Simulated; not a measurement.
# Charge state +1 of Mg_i (4-fold void) in MgS (F-43m), part 2 of 2

One charge state (+1) of a self-interstitial in MgS (F-43m), run in a cell of 54 host atoms with 1 Mg put in.

Plane-wave PAW DFT, r2SCAN; relaxation and single points of a defect supercell at fixed charge in a uniform background.

So far: The structure; Relaxation, r2SCAN.

## 3. Single point

Level of this step: plane-wave PAW DFT, r2SCAN; single point of a charged defect supercell on the structure relaxed with r2SCAN; PAW set soft_1.

Defect states can disperse in a cell of this size, so the energy is taken again at a 2×2×2 shifted mesh, on the relaxed structure. This run also reports how far each state near the gap is spread, and the spin density at the nuclei.

The sampling is now a 2×2×2 shifted mesh.

The input, qp1_M1.point/input.yaml:

```yaml
crystal:
  checkpoint: "../qp1_M1.relax.run"
  host: checkpoint
total_charge: 1
basis:
  ecutwfc: 500
  xc_grid: 2
hamiltonian:
  xc: r2scan
  pseudopotentials: { kind: paw, paw: { folder: soft_1 } }
kpoints:
  mp_grid: { grid: [2, 2, 2], shift: [0.5, 0.5, 0.5] }
magnetization:
  spin_polarized: true
  initial_magnetization: 1
  spin_locking: { lock_magnetization: hard }
scf:
  occupations: { method: fermi_dirac, width: 0.01 }
  max_iter: 100
output:
  forces: true
  eigenvalues: true
  charged_corrections:
    epsilon: 4.14
    static_epsilon: 6.73
    defect_position: [0.25, 0.25, 0.916667]
  eigenstates: { localisation: true }
  populations: true
  efg: {}
  band_densities: [{ bands: [v1, v1] }, { bands: [c1, c1] }]
  write_density: true
  write_potential: true
  volumetric_format: npy
  elf: true
checkpoint:
  read: "../qp1_M1.relax.run"
  write: "../qp1_M1.point.run"
  compress: false
  write_wavefunctions: false
  write_every: 100000
```

Command:

```bash
$ dft run input.yaml --threads 4 --pin off --max-ram 15073MiB --backend cpu --events-out ev --progress --plain --runs-dir out
```

Numbers of over 12 decimals in the logs are rounded to 6 here.

The log of the run:

```text
[...]
crystal.checkpoint: the structure is that of <dir>, a `relax` run, at its step 9: its result, under r2scan at a charge of 1 e; 55 atoms read, 0 with a starting moment; crystal.structure_sha256 for this input is
[...]
Crystal: 55 atoms, lattice volume = 1226.153 Å³
Basis set: ecut = 500 eV, 30923 PW (Γ), exchange–correlation on 180×180×180 points (8 copies of the dense FFT grid, shifted against one another)
Bands: 276, of which v1, the nominal top of the filled ones, is band 221 counted from 1 (220 counted from 0)
Symmetry: 1 space group operations
[...]
k-points: 4 of 8 (time reversal used)
[...]
Stability of the state it starts from, as read at its close in the collinear treatment: not read, because the mixer in use, unlike msr1, does not test its closes by its own steps (another_mixer); its run was given moments
Starting moments: Σ|m| = 1 μB on 55 of 55 sites; this step starts from the density that it was given
[...]
SCF iter  11: F=-78487.723920 eV  HF=-78487.723920 eV  |F-HF|=8.12e-9  |Δ(HF+E_count)|=   3.52e-8  Δρ=3.45e-7 (↑3.45e-7 ↓3.44e-7)  dr2=5.19e-9  dr2_τ=4.40e-11  dr2_m=1.87e-10  M=1.000 μB ∫|m|=1.104 μB  ethr=8.64e-12  ⟨swp⟩=9.0  Hψ=13222  notcnv=0
SCF 1 converged in 11 iterations: F = -78487.723920 eV  dr2 = 5.19e-9
[...]
this state was not tested for a lower state beside it, because the mixer in use, unlike msr1, does not test its closes by its own steps (another_mixer; see scf.mixing.algorithm and scf.lower_state_search)
SCF converged after 11 iterations
Magnetization: 1.0000 μB (221.0000 up, 220.0000 down)
Absolute magnetization: 1.0991 μB (∫|ρ↑−ρ↓|, with the PAW one-centre terms)
[...]
Per-site moments (μB) at R_I (Å): [(0.000610159, 1.003454), (0.00390917, 1.014525), (0.000685528, 1.004385), [... 52 left out ...]
Free energy (F): -78487.723920 eV
[...]
Internal energy: -78487.723920 eV  (E = F + TS)
E sigma→0 (E₀):  -78487.723920 eV
Fermi energy:    6.949044 (↑ 7.033341, ↓ 5.126968) eV
[...]
--- Forces (eV/Å), atoms counted from 1 ---
  atom   1  Mg     0.00788478     0.00609864     0.01430691
  atom   2  S     -0.00465814    -0.00232976    -0.04424187
  [... 4 atoms left out ...]
  atom   7  Mg    -0.00512390     0.00042822     0.00008544
  atom   8  S      0.06664690     0.04433520     0.03471497
  [... 3 atoms left out ...]
  atom  12  S     -0.03625510    -0.07105215    -0.00726928
  [... 6 atoms left out ...]
  atom  19  Mg    -0.00219152    -0.00200983     0.00056449
  atom  20  S      0.04638763     0.06722662     0.03608430
  [... 3 atoms left out ...]
  atom  24  S     -0.07437413    -0.03892697    -0.00847223
  atom  25  Mg    -0.00816293    -0.00782473    -0.01632974
  [... 3 atoms left out ...]
  atom  29  Mg     0.01890293     0.01784570    -0.03245964
  [... 25 atoms left out ...]
  atom  55  Mg    -0.01356644    -0.01875999     0.00875237
  max |Σ_I F_I| component: 1.51e-2 eV/Å
--- PAW observables at the nuclei: V_zz in 10²¹ V/m², potentials from the cell's mean, atoms counted from 1 ---
  [... 2 lines on atoms farther from the defect left out ...]
  atom   2  S  V_zz =    -2.717679   η = 0.1019   by run symmetry: allowed
            electrostatic potential = -1629.856621 V   contact ρ = 19864.659778 e/Å³   contact ρ_s (e/Å³): all electrons +0.102006, valence +0.100106
  [... 8 lines on atoms farther from the defect left out ...]
  atom   7  Mg V_zz =    -2.538546   η = 0.3832   by run symmetry: allowed
[...]
atom   8  S  V_zz =    -2.282665   η = 0.6407   by run symmetry: allowed
[...]
atom  12  S  V_zz =    -2.269656   η = 0.6448   by run symmetry: allowed
[...]
atom  19  Mg V_zz =    -2.543778   η = 0.3744   by run symmetry: allowed
[...]
atom  20  S  V_zz =    -2.293811   η = 0.6403   by run symmetry: allowed
[...]
atom  24  S  V_zz =    -2.273799   η = 0.6446   by run symmetry: allowed
[...]
atom  25  Mg V_zz =    -1.947917   η = 0.8906   by run symmetry: allowed
[...]
atom  29  Mg V_zz =    -1.889768   η = 0.8972   by run symmetry: allowed
[...]
atom  55  Mg V_zz =    -2.060668   η = 0.0148   by run symmetry: allowed
[...]
--- Charged-cell corrections in eV (Makov–Payne, q = +1.000 e, ε = 4.140 of the electrons, 6.730 with the ions) ---
[...]
E_corr1          = +0.469295  (monopole, q²α_M/2εL)
  F Makov-Payne    = n/a  (the rows are of the electrons' constant alone; dft place-levels tells what screens the charge)
[...]
--- Band table (eV; the first three rows and the last of 8) ---
[...]
[... further k-points left out ...]
--- Löwdin populations: 55 sites ---
  site symbol       q [e]    m [muB]
     0     Mg      8.5619     0.0005
     1      S      7.3039     0.0179
  [... 4 atoms left out ...]
     6     Mg      8.5733     0.0053
     7      S      7.2959     0.0306
  [... 3 atoms left out ...]
    11      S      7.2955     0.0296
  [... 6 atoms left out ...]
    18     Mg      8.5732     0.0054
    19      S      7.2961     0.0307
  [... 3 atoms left out ...]
    23      S      7.2956     0.0297
    24     Mg      8.5821     0.0185
  [... 3 atoms left out ...]
    28     Mg      8.5798     0.0163
  [... 25 atoms left out ...]
    54     Mg      8.9011     0.3825
  spilling = 0.008000 (of n_electrons = 441.000000)
--- Band densities, each state counted as filled ---
  window                                       electrons  max residual (eV)  cut levels
  bands: [v1, v1]                    1.000000 + 1.000000             4.3e-4           0
  bands: [c1, c1]                    1.000000 + 1.000000             5.0e-4           0
```

It took 7.5 min on 4 threads of Arm Neoverse V1, shared host; peak memory 8.4 GiB.

Under r2SCAN at a 2×2×2 shifted mesh the largest force component on this structure is 0.07 eV/Å.

States next to the filling edge at the first k-point, on the run's own zero (eigenstates.tsv). The participation number counts the atoms that a state is spread over, of 55; bands count from 0.

```
spin  band  energy (eV)  occupation  participation  largest share on  share
down   214        2.734        1.00           27.6               S18   0.07
down   215        2.746        1.00           28.5               S36   0.07
down   216        2.811        1.00           28.4               S18   0.07
down   217        2.826        1.00           27.1               S52   0.06
down   218        2.965        1.00           27.4               S50   0.07
down   219        2.979        1.00           25.2               S52   0.08
down   220        7.273        0.00           44.2              Mg55   0.07
down   221        7.718        0.00           30.2              Mg55   0.13
down   222        7.809        0.00           48.9               Mg7   0.04
down   223        7.852        0.00           48.0              Mg19   0.04
down   224        8.143        0.00           42.5              Mg19   0.05
  up   215        2.739        1.00           28.1               S36   0.07
  up   216        2.803        1.00           28.0               S18   0.07
  up   217        2.818        1.00           27.5               S34   0.06
  up   218        2.957        1.00           27.3               S50   0.07
  up   219        2.973        1.00           24.8               S52   0.08
  up   220        6.482        1.00            8.5              Mg55   0.29
  up   221        7.441        0.00           48.5               Mg7   0.04
  up   222        7.789        0.00           48.8               Mg7   0.04
  up   223        7.829        0.00           48.6              Mg19   0.04
  up   224        8.013        0.00           43.5               Mg3   0.05
  up   225        8.170        0.00           40.1               Mg7   0.05
```

Under r2SCAN at the first k-point of a 2×2×2 shifted mesh, the highest filled state is spin up, spread over 9 of 55 atoms, and the lowest empty one, 0.79 eV above it, is spin down, spread over 44 of 55 atoms.

Valence electrons by atom (Löwdin), nearest atoms first, with the excess over far atoms of the same element, which can also hold differences between inequivalent host sites (the log counts sites from 0):

```
atom  distance from the centre (Å)  electrons  excess
Mg55                          0.32      8.901   0.339
Mg25                          2.51      8.582   0.020
Mg29                          2.53      8.580   0.018
 S20                          2.71      7.296  -0.015
  S8                          2.72      7.296  -0.015
 S24                          2.72      7.296  -0.015
 S12                          2.73      7.295  -0.016
  S2                          2.78      7.304  -0.007
```

The largest moments in the atoms' spheres: Mg55 0.14, S30 0.04, S8 0.03, S20 0.03, S12 0.03, S24 0.03 μB.

Isotropic hyperfine couplings from the contact spin densities (Fermi contact term with core polarisation, no dipolar part), the largest:

| atom | isotope | distance from the centre (Å) | contact spin density (e/Å³) | A (MHz) |
| --- | --- | --- | --- | --- |
| Mg55 | 25Mg | 0.32 | 5.98 | -242.5 |
| S30 | 33S | 3.15 | 1.26 | 64.0 |
| S8 | 33S | 2.72 | 0.915 | 46.6 |
| S20 | 33S | 2.71 | 0.912 | 46.4 |
| S12 | 33S | 2.73 | 0.889 | 45.2 |
| S24 | 33S | 2.72 | 0.886 | 45.1 |
| Mg25 | 25Mg | 2.51 | 0.243 | -9.9 |
| Mg29 | 25Mg | 2.53 | 0.196 | -8.0 |
| S34 | 33S | 6.25 | 0.117 | 6.0 |
| S46 | 33S | 6.25 | 0.117 | 5.9 |

Spin density in the ac plane at fractional y = 0.250, through the centre, with atoms of Mg within 0.45 Å of it.

Values in e/Å³, 13 rows by 16 columns, each cell a mean:
```
0.000 0.001 0.005 0.017 0.044 0.051 0.008 0.000 0.000 0.000 0.000 0.000 0.000 0.000 0.000 0.000
0.000 0.000 0.002 0.014 0.044 0.080 0.028 0.002 0.000 0.000 0.000 0.000 0.000 0.000 0.000 0.000
0.000 0.000 0.000 0.005 0.032 0.052 0.024 0.003 0.000 0.000 0.000 0.000 0.000 0.000 0.000 0.000
0.000 0.000 0.000 0.000 0.001 0.005 0.004 0.000 0.000 0.000 0.000 0.000 0.000 0.000 0.000 0.000
0.000 0.000 0.000 0.000 0.000 0.000 0.000 0.000 0.000 0.000 0.000 0.000 0.000 0.000 0.000 0.000
0.000 0.000 0.000 0.000 0.000 0.000 0.000 0.000 0.000 0.000 0.000 0.000 0.000 0.000 0.000 0.000
0.000 0.000 0.000 0.000 0.000 0.000 0.000 0.000 0.000 0.000 0.000 0.000 0.000 0.000 0.000 0.000
0.000 0.000 0.000 0.000 0.000 0.000 0.000 0.000 0.000 0.000 0.000 0.000 0.000 0.000 0.000 0.000
0.000 0.000 0.000 0.000 0.000 0.000 0.000 0.000 0.000 0.000 0.000 0.000 0.000 0.000 0.000 0.000
0.000 0.000 0.000 0.000 0.000 0.000 0.000 0.000 0.000 0.000 0.000 0.000 0.000 0.000 0.000 0.000
0.000 0.000 0.000 0.000 0.000 0.000 0.000 0.000 0.000 0.000 0.000 0.000 0.000 0.000 0.000 0.000
0.000 0.000 0.000 0.000 0.000 0.000 0.000 0.000 0.000 0.000 0.000 0.000 0.000 0.000 0.000 0.000
0.000 0.000 0.004 0.012 0.018 0.004 0.000 0.000 0.000 0.000 0.000 0.000 0.000 0.000 0.000 0.000
```
Columns run along a (12.0 Å), rows up along c (12.0 Å). Atoms in or near the plane, at fractional coordinates: Mg at (0.23, 0.94).

Electrostatic potential energy in the ac plane at fractional y = 0.250, through the centre, with atoms of Mg within 0.45 Å of it. With pseudopotentials it is smooth inside the atoms' cores, unlike the true potential.

Ten even steps from '0' (-5.6 eV) to '9' (9.0 eV), each cell a mean:
```
6665300002565445789987532457899887
8887510000267767788998876678899998
9998851000158888999999999999999999
9999986421368999999999999999999999
8899999876667899999988889999999887
5678999987656789999987666899999865
1246899998643467999986433578999864
2014789998753346789987520257899875
6445689999876556789998754356899987
8777789999998877888999987777889999
9999999999999999999999999999999999
9999999998999999999988899999999999
8899999988778999999877778999999888
5679999986545789999865346799999865
1247899986311368999874102579999864
1025789987520146899986300368999875
5335689998764346899998754467899987
8777789999987777899999887778899998
9999999999999999999999999999999999
9999999999999999999999999999998888
8999999998889999999887789999998777
6788899988767889999875557899997655
3567766787654568999864113689998643
4455421246643346899875200368998764
```
Columns run along a (12.0 Å; values clipped at the 3rd and 97th percentile), rows up along c (12.0 Å). Atoms in or near the plane, at fractional coordinates: Mg at (0.23, 0.94).

Valence density in the ac plane at fractional y = 0.250, through the centre, with atoms of Mg within 0.45 Å of it. It is the smooth field of the valence electrons, not physical close to the nuclei.

Values in units of 1e0 e/Å³, 13 rows by 16 columns, each cell a mean:
```
0.1 0.1 0.5 9.2 2.2 0.1 0.1 0.1 0.0 0.0 0.0 0.1 0.1 0.0 0.0 0.0
0.0 0.1 0.1 2.5 2.1 0.1 0.1 0.0 0.0 0.0 0.0 0.0 0.1 0.0 0.0 0.0
0.1 0.1 0.1 0.1 0.1 0.1 0.1 0.0 0.0 0.0 0.1 0.0 0.1 0.1 0.0 0.1
0.2 0.1 0.0 0.0 0.1 0.1 0.1 0.0 0.0 0.0 0.1 0.2 0.1 0.0 0.0 0.1
0.1 0.1 0.0 0.0 0.0 0.1 0.1 0.1 0.0 0.0 0.1 0.1 0.1 0.0 0.0 0.0
0.0 0.1 0.0 0.0 0.0 0.0 0.0 0.0 0.0 0.0 0.0 0.0 0.1 0.0 0.0 0.0
0.0 0.1 0.1 0.0 0.0 0.0 0.0 0.1 0.0 0.0 0.0 0.0 0.1 0.1 0.0 0.0
0.1 0.1 0.1 0.1 0.1 0.1 0.1 0.1 0.1 0.1 0.1 0.1 0.1 0.1 0.1 0.1
0.2 0.1 0.0 0.0 0.0 0.2 0.2 0.1 0.0 0.0 0.1 0.2 0.1 0.0 0.0 0.1
0.1 0.1 0.0 0.0 0.0 0.0 0.1 0.0 0.0 0.0 0.0 0.1 0.1 0.0 0.0 0.0
0.0 0.1 0.1 0.0 0.0 0.0 0.0 0.1 0.0 0.0 0.0 0.0 0.1 0.0 0.0 0.0
0.1 0.1 0.1 0.1 0.1 0.1 0.1 0.1 0.1 0.1 0.1 0.1 0.1 0.1 0.0 0.1
0.2 0.1 0.1 0.1 0.1 0.1 0.1 0.1 0.0 0.1 0.2 0.2 0.1 0.0 0.0 0.1
```
Columns run along a (12.0 Å), rows up along c (12.0 Å). Atoms in or near the plane, at fractional coordinates: Mg at (0.23, 0.94).

From the caveats of place-levels on the r2SCAN run of this state at a 2×2×2 shifted mesh, each cut to its opening words:

- charge +1 (1 μB): it parts from the run at its places by a charge that spreads by about 3.4 Å along one vector (1.7 Å or more is wide), by its potential at epsilon 4.14, taken [...]
- charge +1 (1 μB): flagged: stability check not made

## 4. Summary of results

```json
{"charge": "+1", "total moment": "1.00 μB, locked in the input", "energy gained in the first finished relaxation of this state as set up": "1.92 eV, from the start as set up", "largest displacement from the places given at the start": "0.42 Å", "neighbours of Mg55": "S 2.46, Mg 2.70, Mg 2.70, S 2.73, Mg 2.73, S 2.73, S 2.73, S 2.74, Mg 2.75 Å", "highest filled state at the first k-point": "spin up, spread over 9 of 55 atoms", "lowest empty state at the first k-point": "0.79 eV above it, spin down, spread over 44 of 55 atoms"}
```

At charge +1 the cell relaxes by 1.92 eV from its start (a figure that depends in part on that start) in its first finished relaxation; after the last one (r2SCAN) atoms stand up to 0.42 Å from the places given at the start; at the first k-point the highest filled state is spread over 9 of 55 atoms and the lowest empty one lies 0.79 eV above it. place-levels (r2SCAN) holds charge +1 at 1 μB, and puts (+2/+1) at 3.42 eV and (+1/0) at 3.84 eV above the valence top, with a gap of 4.14 eV. The energy fell by 1.921 eV from the randomly displaced start; against the sites as typed, Mg19 ends farthest off, by 0.42 Å, once the mean shift is taken out. Against a neutral run at the same places, place-levels reads the difference in charge as wide (3.41 Å where it is widest against the cell, wide from 1.70 Å); the carrier so read can be that of either run. Limits: r2SCAN makes the gap too small and tends to spread out bound carriers.

[Logs are printed without paths, hosts, clocks, repeated set-up lines and the standing remarks that a program may print on its own settings, such as how far it seeks lower states.]

[Hosts, paths, dates, database ids (printed as entryN), source tags and the programs' standing remarks are cut or masked in the printed files.]

[A defect's name tells the site on which it was built; relaxed atoms can leave that site.]

[For some hosts the program warned that the k-mesh of the response run may be too coarse for force constants and the static dielectric constant; such warnings are not shown here.]
